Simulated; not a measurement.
# The complex Al_Sn-Sb_O in SnO2 (P4_2/mnm) at charge −2, part 2 of 2

Wanted: the geometry of Al_Sn-Sb_O at charge −2 in SnO2 (P4_2/mnm), and the states that it brings. We take a cell of 72 host atoms with 1 Sn and 1 O taken out and 1 Al and 1 Sb put in.

Plane-wave PAW DFT, r2SCAN; relaxation and single points of a defect supercell at fixed charge in a uniform background.

So far: Set-up; Relaxation, r2SCAN.

## 2. Relaxation, r2SCAN (continued)

Level of this step: plane-wave PAW DFT, r2SCAN; relaxation of all atoms of a defect supercell at fixed charge in a uniform background; PAW set soft_1.

Relaxation path:

| step | energy less that of the first step (eV) | largest force component (eV/Å) |
| --- | --- | --- |
| 1 | 0.0000 | 13.3141 |
| 2 | -7.2795 | 7.2383 |
| 3 | -10.1337 | 2.5053 |
| 4 | -11.3037 | 1.1886 |
| 5 | -11.3947 | 0.6967 |
| 6 | -11.4826 | 0.4707 |
| 7 | -11.5133 | 0.2621 |
| 8 | -11.5602 | 0.2163 |
| 9 | -11.6454 | 0.5051 |
| 10 | -11.7466 | 0.8188 |
| 11 | -11.9009 | 0.6014 |
| 12 | -12.1371 | 0.4926 |
| 13 | -11.9704 | 2.1838 |
| 14 | -12.2566 | 0.1959 |
| 15 | -12.2662 | 0.0518 |
| 16 | -12.2670 | 0.0633 |
| 17 | -12.2681 | 0.0168 |

Relaxation step 13 was tried and not accepted.

The atoms that moved most (Å, from the sites as typed, ahead of the random displacement, the mean shift of all atoms taken out):

| atom | dx | dy | dz | length |
| --- | --- | --- | --- | --- |
| Al68 | -0.310 | 1.304 | -0.003 | 1.340 |
| Sb18 | 0.817 | 0.212 | 0.000 | 0.844 |
| O36 | 0.204 | -0.303 | 0.003 | 0.365 |
| O16 | -0.093 | -0.240 | -0.001 | 0.257 |
| O28 | 0.052 | 0.222 | -0.115 | 0.256 |
| O10 | -0.091 | -0.229 | 0.004 | 0.246 |
| O34 | 0.048 | 0.212 | 0.110 | 0.244 |
| O51 | 0.105 | -0.014 | 0.145 | 0.179 |

The largest force component ends at 0.0168 eV/Å, within the tolerance of 0.02 eV/Å. The energy fell by 12.27 eV, counted from the randomly displaced start.

Neighbours of the ideal centre at the end:

| atom | distance (Å) |
| --- | --- |
| Sb18 | 0.529 |
| Al68 | 2.071 |
| O45 | 2.485 |
| O51 | 2.490 |
| O34 | 2.532 |
| O28 | 2.539 |
| Sn7 | 2.880 |
| Sn13 | 2.882 |

## 3. Single point on the relaxed structure

The relaxed structure is kept and the sampling changed to a 2×2×2 shifted mesh. This run also reports how far each state near the gap is spread, and the spin density at the nuclei.

The sampling is now a 2×2×2 shifted mesh.

qm2_M2.point/input.yaml reads:

```yaml
crystal:
  checkpoint: "../qm2_M2.relax.run"
  host: checkpoint
total_charge: -2
basis:
  ecutwfc: 500
  xc_grid: 2
hamiltonian:
  xc: r2scan
  pseudopotentials: { kind: paw, paw: { folder: soft_1 } }
kpoints:
  mp_grid: { grid: [2, 2, 2], shift: [0.5, 0.5, 0.5] }
magnetization:
  spin_polarized: true
  initial_magnetization: 2
  spin_locking: { lock_magnetization: hard }
scf:
  occupations: { method: fermi_dirac, width: 0.01 }
  max_iter: 60
output:
  forces: true
  eigenvalues: true
  charged_corrections:
    epsilon: [4.6, 4.6, 4.91]
    static_epsilon: [13.48, 13.48, 10.42]
    defect_position: [0.423514, 0.423514, 0.666667]
  eigenstates: { localisation: true }
  populations: true
  efg: {}
  band_densities: [{ bands: [v1, v1] }, { bands: [c1, c1] }]
  write_density: true
  write_potential: true
  volumetric_format: npy
checkpoint:
  read: "../qm2_M2.relax.run"
  write: "../qm2_M2.point.run"
  compress: false
  write_wavefunctions: false
  write_every: 100000
```

Run with:

```bash
> dft run input.yaml --threads 8 --pin off --max-ram 15073MiB --backend cpu --events-out ev --progress --plain --runs-dir out
```

Numbers of over 12 decimals in the logs are rounded to 6 here.

Log:

```text
[...]
crystal.checkpoint: the structure is that of <dir>, a `relax` run, at its step 17: its result, under r2scan at a charge of -2 e; 72 atoms read, 0 with a starting moment; crystal.structure_sha256 for this input is
Sn, Sb: output.efg is read without spin–orbit coupling, which moves field gradients at and beside such atoms by some per cent and up to a factor of two; PAW files take it under magnetization.noncollinear and magnetization.spin_orbit
[...]
Crystal: 72 atoms, lattice volume = 869.415 Å³
Basis set: ecut = 500 eV, 22119 PW (Γ), exchange–correlation on 144×144×144 points (8 copies of the dense FFT grid, shifted against one another)
Bands: 385, of which v1, the nominal top of the filled ones, is band 312 counted from 1 (311 counted from 0)
Symmetry: 1 space group operations
[...]
k-points: 4 of 8 (time reversal used)
[...]
Stability of the state it starts from, as read at its close in the collinear treatment: not read, because the mixer in use, unlike msr1, does not test its closes by its own steps (another_mixer); its run was given moments
Starting moments: Σ|m| = 2 μB on 72 of 72 sites; this step starts from the density that it was given
[...]
SCF iter   9: F=-172636.837703 eV  HF=-172636.837703 eV  |F-HF|=9.17e-9  |Δ(HF+E_count)|=   4.35e-8  Δρ=7.50e-7 (↑7.50e-7 ↓7.13e-7)  dr2=1.28e-8  dr2_τ=1.51e-10  dr2_m=1.97e-10  M=2.000 μB ∫|m|=2.109 μB  ethr=1.15e-11  ⟨swp⟩=9.4  Hψ=17905  notcnv=0
SCF 1 converged in 9 iterations: F = -172636.837703 eV  dr2 = 1.28e-8
[...]
this state was not tested for a lower state beside it, because the mixer in use, unlike msr1, does not test its closes by its own steps (another_mixer; see scf.mixing.algorithm and scf.lower_state_search)
SCF converged after 9 iterations
Magnetization: 2.0000 μB (313.0000 up, 311.0000 down)
Absolute magnetization: 2.1035 μB (∫|ρ↑−ρ↓|, with the PAW one-centre terms)
[...]
Per-site moments (μB) at R_I (Å): [(0.00449973, 0.827316), (0.00971742, 0.843798), (0.00793, 0.847883), [... 69 left out ...]
Free energy (F): -172636.837703 eV
[...]
Internal energy: -172636.837703 eV  (E = F + TS)
E sigma→0 (E₀):  -172636.837703 eV
Fermi energy:    12.169262 (↑ 12.872493, ↓ 11.619701) eV
[...]
--- Forces (eV/Å), atoms counted from 1 ---
  atom   1  Sn     0.01275670     0.00556796     0.00822890
  atom   2  Sn     0.00054508     0.00152031     0.00160508
  [... 4 atoms left out ...]
  atom   7  Sn     0.03543779    -0.00842307     0.03335022
  [... 5 atoms left out ...]
  atom  13  Sn    -0.01346903     0.01608816    -0.02172150
  [... 4 atoms left out ...]
  atom  18  Sb    -0.00377823     0.03581874    -0.01545836
  [... 9 atoms left out ...]
  atom  28  O     -0.01209979     0.00998064    -0.01868790
  [... 5 atoms left out ...]
  atom  34  O     -0.00875619     0.05537217     0.01952266
  atom  35  O      0.00661453     0.02360372     0.00432281
  [... 9 atoms left out ...]
  atom  45  O      0.00850253    -0.00492774     0.00055916
  [... 5 atoms left out ...]
  atom  51  O      0.01187944    -0.01974545    -0.00909793
  [... 16 atoms left out ...]
  atom  68  Al     0.00497128    -0.04748379     0.04097622
  [... 2 atoms left out ...]
  atom  71  O      0.00979202    -0.00074146     0.01313526
  [... 1 atom left out ...]
  max |Σ_I F_I| component: 1.91e-3 eV/Å
--- PAW observables at the nuclei: V_zz in 10²¹ V/m², potentials from the cell's mean, atoms counted from 1 ---
  [... 12 lines on atoms farther from the defect left out ...]
  atom   7  Sn V_zz =   -18.835175   η = 0.1249   by run symmetry: allowed
            electrostatic potential = -8175.805201 V   contact ρ = 1310831.139086 e/Å³   contact ρ_s (e/Å³): all electrons +3.753478, valence +3.663041
  [... 10 lines on atoms farther from the defect left out ...]
  atom  13  Sn V_zz =   -19.103432   η = 0.1138   by run symmetry: allowed
[...]
atom  18  Sb V_zz =   -37.816489   η = 0.5613   by run symmetry: allowed
[...]
atom  28  O  V_zz =    -8.393863   η = 0.7472   by run symmetry: allowed
[...]
atom  34  O  V_zz =    -8.396677   η = 0.7410   by run symmetry: allowed
[...]
atom  35  O  V_zz =    -9.779464   η = 0.0534   by run symmetry: allowed
[...]
atom  45  O  V_zz =    +9.449541   η = 0.6401   by run symmetry: allowed
[...]
atom  51  O  V_zz =    +9.446468   η = 0.6321   by run symmetry: allowed
[...]
atom  68  Al V_zz =    +2.056565   η = 0.7068   by run symmetry: allowed
[...]
atom  71  O  V_zz =    -7.522735   η = 0.4217   by run symmetry: allowed
[...]
F Makov-Payne    = n/a  (the rows are of the electrons' constant alone; dft place-levels tells what screens the charge)
[...]
--- Band table (eV; the first three rows and the last of 8) ---
[...]
[... further k-points left out ...]
--- Löwdin populations: 72 sites ---
  site symbol       q [e]    m [muB]
     0     Sn     12.1795     0.0166
     1     Sn     12.1809     0.0302
  [... 4 atoms left out ...]
     6     Sn     12.5952     0.0413
  [... 5 atoms left out ...]
    12     Sn     12.5979     0.0428
  [... 4 atoms left out ...]
    17     Sb     14.6466     0.6811
  [... 9 atoms left out ...]
    27      O      6.8816     0.0261
  [... 5 atoms left out ...]
    33      O      6.8816     0.0268
    34      O      6.8680     0.0152
  [... 9 atoms left out ...]
    44      O      6.8902     0.0679
  [... 5 atoms left out ...]
    50      O      6.8908     0.0677
  [... 16 atoms left out ...]
    67     Al      1.8813     0.0104
  [... 2 atoms left out ...]
    70      O      6.8732     0.0106
  [... 1 atom left out ...]
  spilling = 0.005245 (of n_electrons = 624.000000)
--- Band densities, each state counted as filled ---
  window                                       electrons  max residual (eV)  cut levels
  bands: [v1, v1]                    1.000000 + 1.000000             2.1e-4           0
  bands: [c1, c1]                    1.000000 + 1.000000             3.3e-4           0
```

Wall time 4.7 min (8 threads of Arm Neoverse V2, shared host); peak memory 13 GiB.

Under r2SCAN at a 2×2×2 shifted mesh the largest force component on this structure is 0.06 eV/Å.

States next to the filling edge at the first k-point, on the run's own zero (eigenstates.tsv). The participation number counts the atoms that a state is spread over, of 72; bands count from 0.

| spin | band | energy (eV) | occupation | participation | largest share on | share |
| --- | --- | --- | --- | --- | --- | --- |
| down | 305 | 8.616 | 1.00 | 25.0 | O17 | 0.11 |
| down | 306 | 8.706 | 1.00 | 15.9 | O51 | 0.19 |
| down | 307 | 8.804 | 1.00 | 7.1 | O45 | 0.32 |
| down | 308 | 8.966 | 1.00 | 18.9 | O51 | 0.17 |
| down | 309 | 10.803 | 1.00 | 9.9 | Sb18 | 0.26 |
| down | 310 | 11.136 | 1.00 | 10.1 | Sb18 | 0.22 |
| down | 311 | 12.233 | 0.00 | 53.7 | Sb18 | 0.08 |
| down | 312 | 12.761 | 0.00 | 8.8 | Sb18 | 0.31 |
| down | 313 | 13.641 | 0.00 | 49.5 | Sb18 | 0.06 |
| down | 314 | 13.829 | 0.00 | 49.9 | Sn2 | 0.06 |
| down | 315 | 13.891 | 0.00 | 53.8 | Sn8 | 0.05 |
| up | 307 | 8.744 | 1.00 | 7.1 | O45 | 0.32 |
| up | 308 | 8.917 | 1.00 | 23.8 | O51 | 0.13 |
| up | 309 | 10.604 | 1.00 | 8.7 | Sb18 | 0.28 |
| up | 310 | 10.979 | 1.00 | 9.9 | Sb18 | 0.23 |
| up | 311 | 11.572 | 1.00 | 5.8 | Sb18 | 0.39 |
| up | 312 | 12.244 | 1.00 | 59.3 | Sb18 | 0.06 |
| up | 313 | 13.499 | 0.00 | 48.7 | Sn50 | 0.05 |
| up | 314 | 13.753 | 0.00 | 47.8 | Sn2 | 0.05 |
| up | 315 | 13.819 | 0.00 | 58.0 | Sn31 | 0.04 |
| up | 316 | 14.316 | 0.00 | 55.2 | Sn25 | 0.06 |
| up | 317 | 14.543 | 0.00 | 47.7 | Sn32 | 0.04 |

Under r2SCAN at the first k-point of a 2×2×2 shifted mesh, the highest filled state is spin up, spread over 59 of 72 atoms, and the lowest empty one, 0.01 eV below it, is spin down, spread over 54 of 72 atoms.

Löwdin populations of the atoms near the centre, and their excess over far atoms of the same element, which can also hold differences between inequivalent host sites (the log counts sites from 0):

| atom | distance from the centre (Å) | electrons | excess |
| --- | --- | --- | --- |
| Sb18 | 0.53 | 14.647 | - |
| Al68 | 2.07 | 1.881 | - |
| O45 | 2.48 | 6.890 | 0.014 |
| O51 | 2.49 | 6.891 | 0.015 |
| O34 | 2.53 | 6.882 | 0.006 |
| O28 | 2.54 | 6.882 | 0.006 |
| Sn7 | 2.88 | 12.595 | 0.416 |
| Sn13 | 2.88 | 12.598 | 0.419 |

The largest moments in the atoms' spheres: Sb18 0.22, O45 0.07, O51 0.07, O53 0.06, O15 0.03, O9 0.03 μB.

Isotropic hyperfine couplings from the contact spin densities (Fermi contact term with core polarisation, no dipolar part), the largest:

| atom | isotope | distance from the centre (Å) | contact spin density (e/Å³) | A (MHz) |
| --- | --- | --- | --- | --- |
| Sb18 | 121Sb | 0.53 | 16.4 | 1307.5 |
| Sn8 | 119Sn | 6.55 | 6.92 | -859.7 |
| Sn2 | 119Sn | 6.55 | 6.92 | -859.1 |
| Sn25 | 119Sn | 3.94 | 6.91 | -857.7 |
| Sn31 | 119Sn | 3.94 | 6.83 | -848.6 |
| Sn50 | 119Sn | 4.15 | 6.82 | -847.5 |
| Sn55 | 119Sn | 6.50 | 6.09 | -756.0 |
| Sn32 | 119Sn | 4.10 | 6.08 | -754.6 |
| Sn19 | 119Sn | 5.93 | 5.66 | -702.5 |
| Sn67 | 119Sn | 4.70 | 5.43 | -673.8 |

Spin density in the ab plane at fractional z = 0.667, through the centre, with atoms of Sn and O and Sb and Al within 0.45 Å of it.

Ten even steps from '_' (0.00 e/Å³) to '@' (0.18 e/Å³), each cell a mean:
```
______________________________________________________
______________________________________________________
______________________________________________________
__________________....________________________..______
__________________..__________________________________
______________________________________________________
______________________________________________________
______..::________________________..::________________
________....__________________________________________
______________________________________________________
____________________....______________________________
________________....::....____________________________
______________..::----..______________________________
____________..::----....____....______________________
____________..::--::..::..::==::..____________________
__________....::::..__..::++##==..__________....______
____________......__..--**@@%%==..____________________
____________________::++%%@@++::______________________
____________________..--====::____..__________________
______::--..__________......____--@@--________________
______....______________________::++++::______________
______..____________________________::..______________
______________________________________________________
______________________________________________________
```
Columns run along a (9.5 Å), rows up along b (9.5 Å). Atoms in or near the plane, at fractional coordinates: Sn at (0.99, 0.00), O at (0.14, 0.15), Sb at (0.43, 0.37), Sn at (0.00, 0.50), O at (0.15, 0.65), O at (0.37, 0.81), Sn at (0.50, 0.00), O at (0.66, 0.15), O at (0.85, 0.34), Al at (0.47, 0.64), O at (0.65, 0.66), O at (0.85, 0.84).

Valence density in the ab plane at fractional z = 0.667, through the centre, with atoms of Sn and O and Sb and Al within 0.45 Å of it. It is the smooth field of the valence electrons, not physical close to the nuclei.

Ten steps, logarithmic in the rise over the least value, from '0' (0 e/Å³) to '9' (11 e/Å³), each cell a mean:
```
974100000014799731000012379
642100001223566421001244446
211000013554332210002577642
100000125786421000013689742
000001135887420001112577631
001222124665311123322344310
013454322333212356642111100
025787421111002478863100000
135897521110002468853100011
334665310011101345531000123
764332100112221112210001257
985210000123322100000001379
985200001234432100000012379
753100001367753100001234446
221000012489984200002577643
100000112479974210013689742
000001112357753110012577631
001222112233322112222344320
013554211111111235542111100
135886411000011368863100000
236887410000112468863100011
445665310011233356652100124
864332100013677533321001368
985210000015899742100001479
```
Columns run along a (9.5 Å), rows up along b (9.5 Å). Atoms in or near the plane, at fractional coordinates: Sn at (0.99, 0.00), O at (0.14, 0.15), Sb at (0.43, 0.37), Sn at (0.00, 0.50), O at (0.15, 0.65), O at (0.37, 0.81), Sn at (0.50, 0.00), O at (0.66, 0.15), O at (0.85, 0.34), Al at (0.47, 0.64), O at (0.65, 0.66), O at (0.85, 0.84).

Electrostatic potential energy in the ab plane at fractional z = 0.667, through the centre, with atoms of Sn and O and Sb and Al within 0.45 Å of it. With pseudopotentials it is smooth inside the atoms' cores, unlike the true potential.

Ten even steps from '_' (-28 eV) to '@' (16 eV), each cell a mean:
```
%%----##@@@@@@@@@@%%##--==@@%%--==%%@@@@@@@@@@%%==::##
::--**%%@@@@@@@@@@@@%%++::::::--**%%@@@@@@@@%%##**--::
**##%%@@@@@@@@@@@@**++##**++++##%%@@@@@@@@##::__--##**
%%@@@@@@@@@@@@@@++____::##%%%%%%@@@@@@@@@@==____..##@@
@@@@@@@@@@%%%%%%==____..##%%@@@@@@@@@@%%%%**....==@@@@
@@@@@@@@@@%%%%%%##--::++##%%%%@@@@@@%%%%%%%%%%%%@@@@@@
@@@@@@##++##%%%%%%%%##**++++**%%**----##%%%%@@@@@@@@@@
@@@@##..__..##%%%%%%**++####++++..____==%%@@@@@@@@@@@@
%%%%++____..##@@@@##++**@@@@**++::____++@@@@@@@@@@%%%%
==++##==::++@@@@@@%%**++####++####++**@@@@@@@@@@%%**==
==::==##%%@@@@@@@@@@%%**++++**%%@@@@@@@@@@@@@@%%**::--
@@**::##%%@@@@@@@@@@%%%%##%%%%@@@@@@@@@@@@@@@@%%==--@@
@@++::##%%@@@@@@@@%%**++==**%%@@@@@@@@@@@@@@@@%%==::%%
::::++%%@@@@@@@@%%++..____..**%%@@@@@@@@@@@@%%##**--::
++**%%%%@@@@@@@@##--________--##@@@@@@@@@@##::..==##**
%%%%@@@@@@@@@@%%##--________==##@@@@@@@@@@==____..##%%
@@@@@@@@@@@@%%%%%%**::____::**%%@@@@@@@@%%**....==@@@@
@@@@@@@@@@@@%%%%%%%%##****##%%@@@@@@@@%%%%%%####@@@@@@
@@@@@@**++##%%%%%%@@%%%%%%@@@@@@%%****%%%%%%@@@@@@@@@@
@@@@++____--%%@@@@@@@@@@@@@@@@@@==____==%%@@@@@@@@@@@@
%%%%==____::%%@@@@@@@@%%%%%%%%%%::____--%%@@@@@@%%%%%%
--++**----##@@@@@@@@%%##++====**++::--##@@@@@@%%##++--
++::==##@@@@@@@@@@@@%%++::==--::++%%@@@@@@@@@@%%++::++
@@++--##@@@@@@@@@@%%##--++@@@@----%%@@@@@@@@@@##--==@@
```
Columns run along a (9.5 Å; values clipped at the 3rd and 97th percentile), rows up along b (9.5 Å). Atoms in or near the plane, at fractional coordinates: Sn at (0.99, 0.00), O at (0.14, 0.15), Sb at (0.43, 0.37), Sn at (0.00, 0.50), O at (0.15, 0.65), O at (0.37, 0.81), Sn at (0.50, 0.00), O at (0.66, 0.15), O at (0.85, 0.34), Al at (0.47, 0.64), O at (0.65, 0.66), O at (0.85, 0.84).

## 4. Summary of results

```yaml
charge: −2
total_moment: 2.00 μB, locked in the input
energy_over_the_lowest_state_of_this_charge_uncorrected: 0.13 eV
energy_gained_in_the_first_finished_relaxation_of_this_state_as_set_up: 12.27 eV, from the randomly displaced start
largest_displacement_from_the_ideal_sites: 1.34 Å
atoms_nearest_to_the_centre: Sb 0.53, Al 2.07, O 2.48, O 2.49, O 2.53, O 2.54 Å
highest_filled_state_at_the_first_k_point: spin up, spread over 59 of 72 atoms
lowest_empty_state_at_the_first_k_point: 0.01 eV below it, spin down, spread over 54 of 72 atoms
largest_contact_hyperfine_coupling: 1308 MHz (121Sb, Sb18)
```

At charge −2 the cell relaxes by 12.27 eV from its start (a figure that depends in part on that start) in its first finished relaxation; after the last one (r2SCAN) atoms stand up to 1.34 Å from the ideal sites; at the first k-point the highest filled state is spread over 59 of 72 atoms and the lowest empty one lies 0.01 eV below it. Another run of this charge, with another spin or start, lies 0.13 eV lower under r2SCAN at a 2×2×2 shifted mesh, a margin that sampling or further relaxation can turn. The energy fell by 12.268 eV from the randomly displaced start; against the sites as typed, Al68 ends farthest off, by 1.34 Å, once the mean shift is taken out. Keep in mind: r2SCAN makes the gap too small and tends to spread out bound carriers; spin–orbit coupling, which can matter with heavy atoms, is left out.

[Logs are printed without paths, hosts, clocks, repeated set-up lines and the standing remarks that a program may print on its own settings, such as how far it seeks lower states.]

[Hosts, paths, dates, database ids (printed as entryN), source tags and the programs' standing remarks are cut or masked in the printed files.]

[A defect's name tells the site on which it was built; relaxed atoms can leave that site.]

[For some hosts the program warned that the k-mesh of the response run may be too coarse for force constants and the static dielectric constant; such warnings are not shown here.]
